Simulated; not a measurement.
# A failed many-body run on NaI (Fm-3m)

A first try at the G0W0 gap of NaI (Fm-3m), what the program said, and an input that works.

Calculated with an electronic-structure code; G0W0 on PBE, plane waves, PAW.

### 1. Set-up

Symmetry: Fm-3m, No. 225, cubic system. The conventional cell has a = 6.473 Å, b = 6.473 Å, c = 6.473 Å, α = 90.00°, β = 90.00°, γ = 90.00°. Na has 6 I at 3.24 Å nearest. Nearest to I lie 6 Na at 3.24 Å. Farther neighbours and most contacts between anions are not listed.

The cell and positions come from the Crystallography Open Database and are kept as given unless a step says otherwise. Spin-orbit coupling is left out unless a step names it. The default PAW set here is soft_2. Its files were made with PBE.

### 2. First try

Contents of input.yaml:

```yaml
crystal:
  lattice:
    - [0.0, 3.2364, 3.2364]
    - [3.2364, 0.0, 3.2364]
    - [3.2364, 3.2364, 0.0]
  atoms:
    - { symbol: Na, position: [0.0, 0.0, 0.0] }
    - { symbol: I, position: [0.5, 0.5, 0.5] }
kpoints:
  mp_grid: { grid: [4, 4, 4] }
hamiltonian:
  xc: pbe
scf:
  occupations: { method: fixed }
gw:
  n_empty_bands: 4
  ecut_chi: 40
  qp_bands: [v2, c2]
  qp_kpoints: band_edges
  screening: { model: contour_deformation }
```

The run is started by

```console
dft run input.yaml --threads 3 --pin off --max-ram 92160MiB --backend cuda --events-out ev --progress --plain --runs-dir out --devices 1 --max-vram 13GiB
```

Numbers of over 12 decimals in the logs are rounded to 6 here.

The log of the run:

```text
GPUs: using 1 of 1 available (devices: 1).
Engine: dft, x86_64-unknown-linux-gnu
Pseudopotentials: kind: paw
Pseudopotential: Na, paw, valence charge 9, recommended cutoff 420 eV (normal), Na.paw
Pseudopotential: I, paw, valence charge 17, recommended cutoff 420 eV (normal), I.paw
Functional definition: PBE
  parameter kappa = 0.804
  parameter beta = 0.066725
  exchange = pbe_x(kappa = kappa, mu = beta*pi^2/3)
  correlation = pbe_c(beta = beta)
device memory: the entry about to start is reckoned to put 1.0 GiB on a device that reports 54.0 GiB free (of which the cap on the GPU budget leaves the run 13.0 GiB)
GPU FFT provider: cuFFT
GPU libraries: cuBLAS 13.8.2, cuFFT 12.4.0, cuSOLVER 12.3.4
Crystal: 2 atoms, lattice volume = 67.798 Å³
Basis set: ecut = 420 eV, 1363 PW (Γ)
Bands: 17, of which v1, the nominal top of the filled ones, is band 13 counted from 1 (12 counted from 0)
Symmetry: 48 space group operations
Space group: Fm-3m (ITA 225), of the structure as read, at distance tolerance 4.1e-5 Å
k-points: 8 of 64
Non-local potential: Na, projectors of the file, l = 0: 3, l = 1: 2, l = 2: 1
Non-local potential: I, projectors of the file, l = 0: 2, l = 1: 2, l = 2: 2, l = 3: 2
PAW form: soft (Blöchl's): semilocal exchange-correlation on the pseudo side does not see the compensation charge
PAW one-centre angular grid: Na, 110 points (default); XC on 64 Gauss nodes
PAW one-centre angular grid: I, 590 points (default); XC on 64 Gauss nodes
Initial density: superposition of atomic densities (neutral atoms: chi_scale 0, normalization atom), corrected by the library's trained network
Initial wavefunctions: pseudopotential atomic-orbital guess
GPU buffer pool allocated for 32768 grid points (all kernels)
GPU transforms: local potential and band sums: pruned to the plane-wave sphere, on 30×32×32
Functional: x = pbe(κ = 0.804, μ = 0.219515), c = pbe(β = 0.066725)
SCF iter   1: F=—  HF=-9001.877174 eV  |F-HF|=—  |Δ(HF+E_count)|=         —  Δρ=6.27e-4  dr2=6.17e-4  ethr=1.77e-3  ⟨swp⟩=5.1  Hψ=604  notcnv=0  defer=12
preconditioner: auto → none  [insulator: Δε(μ)=3.642 eV  Ē_g=10.581 eV  n_scr=14 (ndim 8)  ℏωp=12.8 eV  f_vac=0.068  ε∞_Penn≈2.5]
SCF iter   2: F=—  HF=-9001.877373 eV  |F-HF|=—  |Δ(HF+E_count)|=   1.99e-4  Δρ=7.71e-4  dr2=9.48e-4  ethr=2.37e-6  ⟨swp⟩=2.5  Hψ=331  notcnv=0  defer=13
SCF iter   3: F=—  HF=-9001.877121 eV  |F-HF|=—  |Δ(HF+E_count)|=   2.52e-4  Δρ=4.29e-4  dr2=2.95e-4  ethr=2.37e-6  ⟨swp⟩=2.2  Hψ=197  notcnv=0  defer=12
SCF iter   4: F=—  HF=-9001.877052 eV  |F-HF|=—  |Δ(HF+E_count)|=   6.87e-5  Δρ=1.49e-4  dr2=3.42e-5  ethr=1.14e-6  ⟨swp⟩=2.0  Hψ=186  notcnv=0  defer=12
SCF iter   5: F=—  HF=-9001.877047 eV  |F-HF|=—  |Δ(HF+E_count)|=   5.15e-6  Δρ=5.30e-5  dr2=4.39e-6  ethr=1.32e-7  ⟨swp⟩=2.0  Hψ=167  notcnv=0  defer=11
SCF iter   6: F=—  HF=-9001.877046 eV  |F-HF|=—  |Δ(HF+E_count)|=   7.85e-7  Δρ=3.32e-5  dr2=1.87e-6  ethr=1.69e-8  ⟨swp⟩=1.0  Hψ=136  notcnv=0  defer=11
SCF iter   7: F=—  HF=-9001.877046 eV  |F-HF|=—  |Δ(HF+E_count)|=   4.25e-7  Δρ=1.64e-5  dr2=4.39e-7  ethr=7.20e-9  ⟨swp⟩=2.0  Hψ=160  notcnv=0  defer=11
SCF iter   8: F=-9001.877046 eV  HF=-9001.877046 eV  |F-HF|=6.03e-8  |Δ(HF+E_count)|=   1.11e-7  Δρ=7.16e-6  dr2=8.25e-8  ethr=3.85e-10  ⟨swp⟩=4.5  Hψ=562  notcnv=0
SCF 1 converged in 8 iterations: F = -9001.877046 eV  dr2 = 8.25e-8
[...]
device memory: the entry about to start is reckoned to put 1.4 GiB on a device that reports 54.5 GiB free (of which the cap on the GPU budget leaves the run 13.0 GiB)
NSCF: frozen V_eff on 8 k-points
[...]
device memory: the entry about to start is reckoned to put 0.9 GiB on a device that reports 54.3 GiB free (of which the cap on the GPU budget leaves the run 13.0 GiB)
NSCF: frozen V_eff on 8 k-points
G₀W₀ screening: q 1/8
[... further progress lines ...]
device memory: the entry about to start is reckoned to put 0.3 GiB on a device that reports 53.4 GiB free (of which the cap on the GPU budget leaves the run 13.0 GiB)
NSCF: frozen V_eff on 1 k-points
SCF converged after 8 iterations
Free energy (F): -9001.877046 eV
Harris-Foulkes:  -9001.877046 eV  (|F-HF|=6.03e-8)
Internal energy: -9001.877046 eV  (E = F + TS)
E sigma→0 (E₀):  -9001.877046 eV
Fermi energy:    3.038382 eV
--- Per-component energies (eV) ---
  E_band       = -614.303695
  E_kinetic    = 309.846870
  E_local      = -3350.365093  (includes V_loc(G=0)·N_el)
  E_nonlocal   = 24.987425
  E_hartree    = 1519.190478
  E_xc         = -167.312781
  E_vxc        = -179.054364  (∫ρ·V_xc dr)
  E_paw        = -5080.373786  (= ΣΔE_a)
  E_vpaw       = -458.114873  (= ΣTr[D̂ρ^β])
  E_aug_tail   = -0.000041  (compensation charges beyond the density's cutoff)
  E_ewald      = -2257.850118
  E_smearing   = -0.000000  (= −TS)
  E_closure    = 0.000000  (closes the sum)
  Σ components = -9001.877046   (vs F -9001.877046, Δ=0.00e0)
--- Band table (eV; the first three rows and the last of 8) ---
  k-point 0: bands = [... 9 lower, -7.9769, 3.0384, 3.0384, 3.0384, 6.6804, 10.9971, 10.9971, 10.9971]
  k-point 1: bands = [... 9 lower, -7.8268, 1.7488, 2.8918, 2.8918, 7.9672, 10.5540, 11.0290, 11.0290]
  k-point 2: bands = [... 9 lower, -7.6643, 0.8599, 2.7576, 2.7576, 8.1358, 10.5021, 10.5021, 11.7694]
  k-point 7: bands = [... 9 lower, -7.5788, 1.6331, 1.6331, 2.1075, 8.8669, 10.5348, 10.5348, 10.9589]
--- G₀W₀: contour deformation, 5 samples at zero and on the imaginary axis and 2 off it, 64 q-points, 4 empty bands' worth ---
  eigenvalues of the whole cell's RPA ε∞ on this k-mesh (on a slab, of 1 + 4πα/V) = 3.0995, 3.0995, 3.0995; static W/v taken at q = 0 is 0.322629
  bands read: the sum over 17 bands ends inside a degenerate multiplet in 2 slots, whose members it reads at an even weight; the widest, k=3: bands 17 to 18 (counted from 1) at 1/2 each
  gw.qp_kpoints: band_edges: 6 of 8 stored k-points solved, in 1 pass; an edge of the gap read off the rows below is read off those points alone
    valence top: of the k-points left out ik 4 came nearest to being solved in a further pass, in band 13 (counted from 1, as in the quasiparticle table): it holds the edge there only if its correction is more favourable than any solved in that band by at least 0.527 eV; those differ by 0.221 eV
    conduction bottom: of the k-points left out ik 4 came nearest to being solved in a further pass, in band 14 (counted from 1, as in the quasiparticle table): it holds the edge there only if its correction is more favourable than any solved in that band by at least 1.834 eV; those differ by 0.316 eV
  `?` marks the rows in doubt; gw_qp.tsv's column doubts and the gw_qp event give each row's grounds
    ik  band        ε_KS         Σx   Σc(E_QP)       V_xc       Z   E_QP_lin       E_QP  E_QP is
     0    12      3.0384   -17.5614     2.5629   -14.5415  0.8142     2.5780     2.5813  root
     0    13      3.0384   -17.5614     2.5629   -14.5415  0.8142     2.5780     2.5813  root
     0    14      6.6804    -5.2755    -2.1441    -9.0709  0.8497     8.3670     8.3316  root
     0    15     10.9971    -3.7357    -1.7711    -7.8644  0.8693    13.4582    13.3547  root ?
     1    12      2.8918   -17.3718     2.5811   -14.2929  0.8122     2.3901     2.3941  root
     1    13      2.8918   -17.3718     2.5811   -14.2929  0.8122     2.3901     2.3941  root
     1    14      7.9672    -5.3843    -2.0973    -9.2668  0.8490     9.7981     9.7524  root
     1    15     10.5540    -4.8221    -2.1459    -9.0453  0.8438    12.7214    12.6313  root
     2    12      2.7576   -17.2274     2.6059   -14.0867  0.8102     2.2181     2.2228  root
     2    13      2.7576   -17.2274     2.6059   -14.0867  0.8102     2.2181     2.2228  root
     2    14      8.1358    -4.2489    -2.0423    -7.9347  0.8527     9.8162     9.7793  root
     2    15     10.5021    -4.4203    -2.0097    -8.6039  0.8554    12.7630    12.6760  root
     3    12      2.6344   -17.0969     2.6018   -13.9170  0.8085     2.0507     2.0563  root
     3    13      2.6344   -17.0969     2.6018   -13.9170  0.8085     2.0507     2.0563  root
     3    14      8.3204    -5.7752    -2.1040    -9.8385  0.8477    10.3389    10.2797  root
[...]
5    14      9.2574    -4.5379    -2.0931    -8.5071  0.8505    11.1902    11.1335  root
     5    15      9.8910    -5.7419    -2.2567   -10.2007  0.8406    12.1941    12.0931  root ?
     6    12      2.2948   -16.8329     2.6564   -13.4981  0.8031     1.6081     1.6164  root
     6    13      2.2948   -16.8329     2.6564   -13.4981  0.8031     1.6081     1.6164  root
     6    14      7.5352    -4.5127    -2.0395    -8.3657  0.8524     9.3929     9.3487  root
     6    15      8.6040    -3.3381    -1.8999    -6.9037  0.8581    10.3068    10.2697  root
```

The job ended after 6.4 s (1 × NVIDIA H100 80GB HBM3 (shared by 6 runs) with 3 threads of AMD EPYC 7R13 (Zen 3), shared host; peak memory 1 GiB; 6.1 s of CPU time).

**What went wrong?**

The run ended normally, though the input holds a fault or crude settings.

The fault: four empty bands in G0W0. The sums over empty states are cut off almost at the gap, so screening and correlation are far from complete.

It printed a gap of 5.75 eV, which is an artefact of the settings.

### 3. A better input

Now the one-shot GW correction: screening in the RPA, then the self-energy of the levels asked for.

input.yaml, as its differences from that of step 2:

```diff
@@ -15,4 +15,4 @@
 gw:
-  n_empty_bands: 4
-  ecut_chi: 40
+  n_empty_bands: 202
+  ecut_chi: 120
   qp_bands: [v2, c2]
```

The log of the run:

```text
GPUs: using 1 of 1 available (devices: 1).
[...]
GPU FFT provider: cuFFT
GPU libraries: cuBLAS 13.8.2, cuFFT 12.4.0, cuSOLVER 12.3.4
Crystal: 2 atoms, lattice volume = 67.798 Å³
Basis set: ecut = 420 eV, 1363 PW (Γ)
Bands: 17, of which v1, the nominal top of the filled ones, is band 13 counted from 1 (12 counted from 0)
Symmetry: 48 space group operations
[...]
k-points: 8 of 64
[...]
GPU buffer pool allocated for 32768 grid points (all kernels)
[...]
SCF iter   1: F=—  HF=-9001.877174 eV  |F-HF|=—  |Δ(HF+E_count)|=         —  Δρ=6.27e-4  dr2=6.17e-4  ethr=1.77e-3  ⟨swp⟩=5.1  Hψ=604  notcnv=0  defer=12
[...]
SCF iter   8: F=-9001.877046 eV  HF=-9001.877046 eV  |F-HF|=6.03e-8  |Δ(HF+E_count)|=   1.11e-7  Δρ=7.16e-6  dr2=8.25e-8  ethr=3.85e-10  ⟨swp⟩=4.5  Hψ=562  notcnv=0
SCF 1 converged in 8 iterations: F = -9001.877046 eV  dr2 = 8.25e-8
[...]
0    12      3.0384   -17.5614     1.5839   -14.5415  0.7917     1.5714     1.6023  root
     0    13      3.0384   -17.5614     1.5839   -14.5415  0.7917     1.5714     1.6023  root
     0    14      6.6804    -5.2755    -3.2773    -9.0709  0.8329     7.2013     7.1984  root
     0    15     10.9971    -3.7357    -3.5451    -7.8644  0.8151    11.5857    11.5808  root
     1    12      2.8918   -17.3718     1.6228   -14.2929  0.7906     1.4032     1.4358  root
     1    13      2.8918   -17.3718     1.6228   -14.2929  0.7906     1.4032     1.4358  root
     1    14      7.9672    -5.3843    -3.3485    -9.2668  0.8263     8.5044     8.5012  root
     1    15     10.5540    -4.8221    -3.6440    -9.0453  0.8091    11.1385    11.1332  root
[...]
6    12      2.2948   -16.8329     1.8093   -13.4981  0.7853     0.7297     0.7693  root
     6    13      2.2948   -16.8329     1.8093   -13.4981  0.7853     0.7297     0.7693  root
     6    14      7.5352    -4.5127    -3.2362    -8.3657  0.8294     8.1563     8.1520  root
     6    15      8.6040    -3.3381    -3.1690    -6.9037  0.8284     9.0024     9.0006  root
[key lines of the parts left out:]
SCF converged after 8 iterations
Free energy (F): -9001.877046 eV
Fermi energy:    3.038382 eV
```

Wall time 12 s (1 × NVIDIA H100 80GB HBM3 (shared by 6 runs) with 3 threads); peak memory 1.1 GiB.

Numbers from this step:

```yaml
bands_summed: 215
rpa_eps_infinity_on_this_mesh_eigenvalues: 3.208, 3.208, 3.208
plane_waves_in_the_screening_matrix: 181
q_points_in_the_mesh: 64
g0w0_gap_on_the_mesh: 5.596 eV
k_of_the_valence_top: 0, 0, 0
k_of_the_conduction_bottom: 0, 0, 0
starting_gap_on_the_mesh: 3.642 eV
z_at_the_valence_top: 0.7917
z_at_the_conduction_bottom: 0.8329
least_direct_g0w0_gap_on_the_computed_points: 5.596 eV
```

The gap on the mesh goes from 3.64 eV to 5.60 eV, a correction of +1.95 eV. Between the two edge states, bare exchange in place of the xc potential would open the gap by 6.82 eV, and correlation takes back 4.86 eV.

### 4. What came out

```json
{"first try": "converged after 6.4 s", "better run": "G0W0 gap on the mesh 5.60 eV (4×4×4 mesh, 202 empty bands, screening to 120 eV)"}
```

**Reading.** The second run differs in: empty bands and screening cutoff (eV). Bands and cutoff are finite, so the gap is not at the basis limit. The miss can reach some tenths of an eV and take either sign; the mesh is an error of its own. The many-body steps are scalar-relativistic: spin-orbit coupling is not in them.

[Paths, hosts, dates, memory and timing lines, banners, echoed tables and standing remarks are left out of the program output.]

[Logs are printed without paths, hosts, clocks, repeated set-up lines and the standing remarks that a program may print on its own settings, such as how far it seeks lower states.]

[Runs of the session that timed out or met a known fault of the program may be left out.]

[Cells called generated may have been cut or substituted from an entry of the Crystallography Open Database or the Materials Project.]

[Hosts, paths, dates, database ids (printed as entryN), source tags and the programs' standing remarks are cut or masked in the printed files.]
